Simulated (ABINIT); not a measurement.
# Mg2Si (Fm-3m): G0W0 with ABINIT, start to end, part 3 of 3

How does a plane-wave GW calculation on Mg2Si (Fm-3m) run from the first input to the gap?

ABINIT 10.8.3; PBEsol and many-body steps on it, plane waves. Known limits of the many-body steps: not at the basis limit; mesh may overstate the screening; coarse k mesh.

So far. Step 4 (Empty states on the mesh, 4×4×4 mesh, 211 bands): On this mesh the gap is 0.120 eV. Step 5 (Screening, 4×4×4 mesh, 203 bands, screening to 225.9 eV): Local fields lower ε∞ by 12 %.

## 6. Self-energy, 4×4×4 mesh, 203 bands, screening to 225.9 eV

The self-energy is evaluated for the states that the input lists, and the levels follow from it, in one-shot runs by the linearised quasiparticle equation.

This step: G0W0 on PBEsol, plane waves, norm-conserving pseudopotentials.

run.abi

```
acell 3*1.0 Angstrom
rprim 
  -0.000000000000 3.175000000000 3.175000000000
  3.175000000000 -0.000000000000 3.175000000000
  3.175000000000 3.175000000000 -0.000000000000
ntypat 2
znucl 12 14
natom 3
typat 1 1 2
xred 
  0.250000000000 0.250000000000 0.250000000000
  0.750000000000 0.750000000000 0.750000000000
  0.000000000000 0.000000000000 0.000000000000
pp_dirpath "pseudos"
pseudos "Mg.upf, Si.upf"
ecut 38
ngkpt 4 4 4
nshiftk 1
shiftk 0 0 0
kptopt 1
chksymbreak 0
istwfk *1
occopt 1
irdwfk 1
optdriver 4
nband 203
gwcalctyp 0
ecutsigx 38
symsigma 1
nkptgw 3
kptgw 
  0.0000000000 0.0000000000 0.0000000000
  0.5000000000 0.5000000000 0.0000000000
  0.5000000000 0.0000000000 0.0000000000
bdgw 
  10 16
  11 14
  11 15
ecuteps 8.3
irdscr 1
ppmodel 1
indata_prefix "in"
outdata_prefix "out"
tmpdata_prefix "tmp"
```

On the command line:

```bash
$ OMP_NUM_THREADS=1 mpirun -n 4 abinit run.abi > log
```

Numbers of over 12 decimals in the logs are rounded to 6 here.

The log of the run:

```text
.Version 10.8.3 of ABINIT. v10.8.2 released Aug 2026.

 Symmetries : space group Fm -3 m (#225); Bravais cF (face-center cubic)
[... echo of the input left out ...]
== DATASET  1 ==================================================================
-   mpi_nproc: 4, omp_nthreads: 1 (-1 if OMP is not activated)

--- !DatasetInfo
iteration_state: {dtset: 1, }
dimensions: {natom: 3, nkpt: 8, mband: 203, nsppol: 1, nspinor: 1, nspden: 1, mpw: 4909, }
cutoff_energies: {ecut:  38.0, pawecutdg:  -1.0, }
electrons: {nelect:   2.40000000E+01, charge:   0.00000000E+00, occopt:   1.00000000E+00, tsmear:   1.00000000E-02, }

 SIGMA: Calculation of the GW corrections

 Based on a program developped by R.W. Godby, V. Olevano, G. Onida, and L. Reining.
 Incorporated in ABINIT by V. Olevano, G.-M. Rignanese, and M. Torrent.
.Using double precision arithmetic ; gwpc =  8

[... cell and pseudopotentials left out ...]
--------------------------------------------------------------------------------

 ==== K-mesh for the wavefunctions ====
 Number of points in the irreducible wedge :     8
[... list of points left out ...]
 Together with 48 symmetry operations and time-reversal symmetry
 yields    64 points in the full Brillouin Zone.

 ==== Q-mesh for screening function ====
 Number of points in the irreducible wedge :     8
[... list of points left out ...]
 Together with 48 symmetry operations and time-reversal symmetry
 yields    64 points in the full Brillouin Zone.

 vcoul_init : cutoff-mode = AUXILIARY_FUNCTION
 q-points for optical limit:   1
     1)      0.000010    0.000020    0.000030
 setmesh: FFT mesh size selected  =    48x   48x   48
          total number of points  =       110592

 Number of electrons calculated from density =   24.0000; Expected =   24.0000
 average of density, n =  0.055559
 r_s =    1.6257
 omega_plasma =   22.7370 [eV]

 === KS Band Gaps ===
  >>>> For spin  1
   Minimum direct gap =   1.7933 [eV], located at k-point      :   0.0000  0.0000  0.0000
   Fundamental gap    =   0.1201 [eV], Top of valence bands at :   0.0000  0.0000  0.0000
                                       Bottom of conduction at :   0.5000  0.5000  0.0000
 SIGMA fundamental parameters:
 PLASMON POLE MODEL  1
 number of plane-waves for SigmaX                 4909
 number of plane-waves for SigmaC and W            531
 number of plane-waves for wavefunctions          4909
 number of bands                                   203
 number of independent spin polarizations            1
 number of spinorial components                      1
 number of k-points in IBZ                           8
 number of q-points in IBZ                           8
 number of symmetry operations                      48
 number of k-points in BZ                           64
 number of q-points in BZ                           64
 number of frequencies for dSigma/dE                 9
 frequency step for dSigma/dE [eV]                0.25
 number of omega for Sigma on real axis              0
 max omega for Sigma on real axis  [eV]           0.00
 zcut for avoiding poles [eV]                     0.10

 EPSILON^-1 parameters (SCR file):
 dimension of the eps^-1 matrix on file            531
 dimension of the eps^-1 matrix used               531
 number of plane-waves for wavefunctions          4909
 number of bands                                   203
 number of q-points in IBZ                           8
 number of frequencies                               2
 number of real frequencies                          1
 number of imag frequencies                          1

 matrix elements of self-energy operator (all in [eV])

 Perturbative Calculation

--- !SelfEnergy_ee
iteration_state: {dtset: 1, }
kpoint     : [   0.000,    0.000,    0.000, ]
spin       : 1
KS_gap     :    1.793
QP_gap     :    2.328
Delta_QP_KS:    0.535
data: !SigmaeeData |
     Band     E0 <VxcDFT>   SigX SigC(E0)      Z dSigC/dE  Sig(E)    E-E0       E
       10   4.163 -10.028 -11.342   0.488   0.753  -0.327 -10.651  -0.623   3.541
       11   4.163 -10.028 -11.342   0.488   0.753  -0.327 -10.651  -0.623   3.541
       12   4.163 -10.028 -11.342   0.488   0.753  -0.327 -10.651  -0.623   3.541
       13   5.957  -9.274  -5.137  -4.251   0.765  -0.307  -9.361  -0.088   5.869
       14   6.698  -9.568  -5.412  -3.992   0.762  -0.312  -9.443   0.125   6.822
       15   6.698  -9.568  -5.412  -3.992   0.762  -0.312  -9.443   0.125   6.822
       16   6.698  -9.568  -5.412  -3.992   0.762  -0.312  -9.443   0.125   6.822

--- !SelfEnergy_ee
iteration_state: {dtset: 1, }
kpoint     : [   0.500,    0.500,    0.000, ]
spin       : 1
KS_gap     :    2.080
QP_gap     :    2.584
Delta_QP_KS:    0.503
data: !SigmaeeData |
     Band     E0 <VxcDFT>   SigX SigC(E0)      Z dSigC/dE  Sig(E)    E-E0       E
       11   2.203  -9.776 -11.893   1.337   0.743  -0.347 -10.355  -0.580   1.624
       12   2.203  -9.776 -11.893   1.337   0.743  -0.347 -10.355  -0.580   1.624
       13   4.284  -7.850  -4.413  -3.536   0.776  -0.288  -7.927  -0.076   4.207
       14   4.549  -9.502  -5.928  -3.518   0.769  -0.300  -9.459   0.043   4.592

--- !SelfEnergy_ee
iteration_state: {dtset: 1, }
kpoint     : [   0.500,    0.000,    0.000, ]
spin       : 1
KS_gap     :    1.931
QP_gap     :    2.532
Delta_QP_KS:    0.601
data: !SigmaeeData |
     Band     E0 <VxcDFT>   SigX SigC(E0)      Z dSigC/dE  Sig(E)    E-E0       E
       11   3.458 -10.058 -11.642   0.793   0.750  -0.333 -10.651  -0.594   2.864
       12   3.458 -10.058 -11.642   0.793   0.750  -0.333 -10.651  -0.594   2.864
       13   5.389  -9.734  -5.834  -3.890   0.765  -0.307  -9.726   0.007   5.396
       14   6.678  -8.876  -4.711  -4.076   0.765  -0.307  -8.807   0.068   6.746
       15   6.678  -8.876  -4.711  -4.076   0.765  -0.307  -8.807   0.068   6.746

== END DATASET(S) ==============================================================
================================================================================

 -outvars: echo values of variables after computation  --------
           etotal      0.0000000000E+00
            nband         203
             nkpt           8
          spgroup         225
 [... the other variables as echoed above ...]

 Calculation completed.
```

Wall time 97 s (4 MPI ranks of Arm Neoverse V2, shared host); peak memory 2.3 GiB; 6.4 min of CPU time.

This step gave:

| Item | Value |
| --- | --- |
| G0W0 gap on the points computed | 0.6660 eV |
| starting gap on the mesh | 0.1201 eV |
| k of the valence top | 0, 0, 0 |
| k of the conduction bottom | 0.5, 0.5, 0 |
| Z at the valence top | 0.753 |
| Z at the conduction bottom | 0.776 |
| least direct G0W0 gap on the computed points | 2.328 eV |

The gap on the mesh goes from 0.12 eV to 0.67 eV, a correction of +0.55 eV.

Limits: finite bands, cutoff and mesh; coarse k mesh. v1 is the top filled band, c1 the lowest empty one. The levels before and after the correction (eV, zero at the valence-band top of each column):

```tsv
	conduction bottom	valence top
Kohn-Sham	0.12	0.00
G0W0	0.67	0.00
```

```tsv
	level	energy (eV)
Kohn-Sham	Γ v3-v1	0.000
Kohn-Sham	Γ c1	1.793
Kohn-Sham	Γ c2-c4	2.534
Kohn-Sham	(0.5 0.5 0) v2-v1	-1.960
Kohn-Sham	(0.5 0.5 0) c1	0.120
Kohn-Sham	(0.5 0.5 0) c2	0.385
G0W0	Γ v3-v1	0.000
G0W0	Γ c1	2.328
G0W0	Γ c2-c4	3.281
G0W0	(0.5 0.5 0) v2-v1	-1.917
G0W0	(0.5 0.5 0) c1	0.666
G0W0	(0.5 0.5 0) c2	1.051
```

## 7. Where the time went

Times are wall times on 4 MPI ranks of Arm Neoverse V2, shared host, good to a factor of about two.

```tsv
step	time	share	memory (GiB)
ground state	9.3 s	3 %	0.38
bands along the symmetry lines	14 s	4 %	0.35
empty states on the mesh	2.2 min	35 %	5.3
screening	2 min	32 %	2
self-energy	97 s	26 %	2.3
```

## 8. What came out

| Quantity | Value |
| --- | --- |
| PBEsol gap | 0.12 eV, indirect |
| G0W0 gap on the mesh | 0.67 eV |
| GW settings | 4×4×4 mesh, 203 bands, screening to 225.9 eV, Godby-Needs plasmon pole |
| known limits | not at the basis limit; mesh may overstate the screening; coarse k mesh |

**Reading.** G0W0 moves the gap on the mesh from 0.12 eV to 0.67 eV (+0.55 eV), with Z of 0.75 and 0.78 at the edges. Local fields lower the RPA ε∞ on this mesh from 33.02 to 29.00. Only 3 of the mesh's irreducible points were corrected, so a valley elsewhere could overtake. Bands and cutoff are finite, so the gap is not at the basis limit. The miss can reach some tenths of an eV and take either sign; the mesh is an error of its own. In the G0W0 run levels were corrected at 3 k points alone, so a gap called «on the mesh» is the least over those, and an edge elsewhere would be missed. The 4×4×4 mesh is coarse for this cell, which bears on the long-range parts of exchange and screening. The RPA ε∞ on this mesh reaches over 25; with a narrow direct gap a coarse mesh can overstate it, and the correction is then too small.

[Paths, hosts, dates, memory and timing lines, banners, echoed tables and standing remarks are left out of the program output.]

[Logs are printed without paths, hosts, clocks, repeated set-up lines and the standing remarks that a program may print on its own settings, such as how far it seeks lower states.]

[Runs of the session that timed out or met a known fault of the program may be left out.]

[Hosts, paths, dates, database ids (printed as entryN), source tags and the programs' standing remarks are cut or masked in the printed files.]

[G0W0 gaps are taken among the corrected bands and points alone; a level outside them can change the order at an edge.]

[Where the unnamed code stands beside ABINIT at settings called matched, ABINIT's density can come from a denser mesh and the files from another edition; pairs whose starting gaps differed by over 0.03 eV were left out, so agreement reads better than it is.]
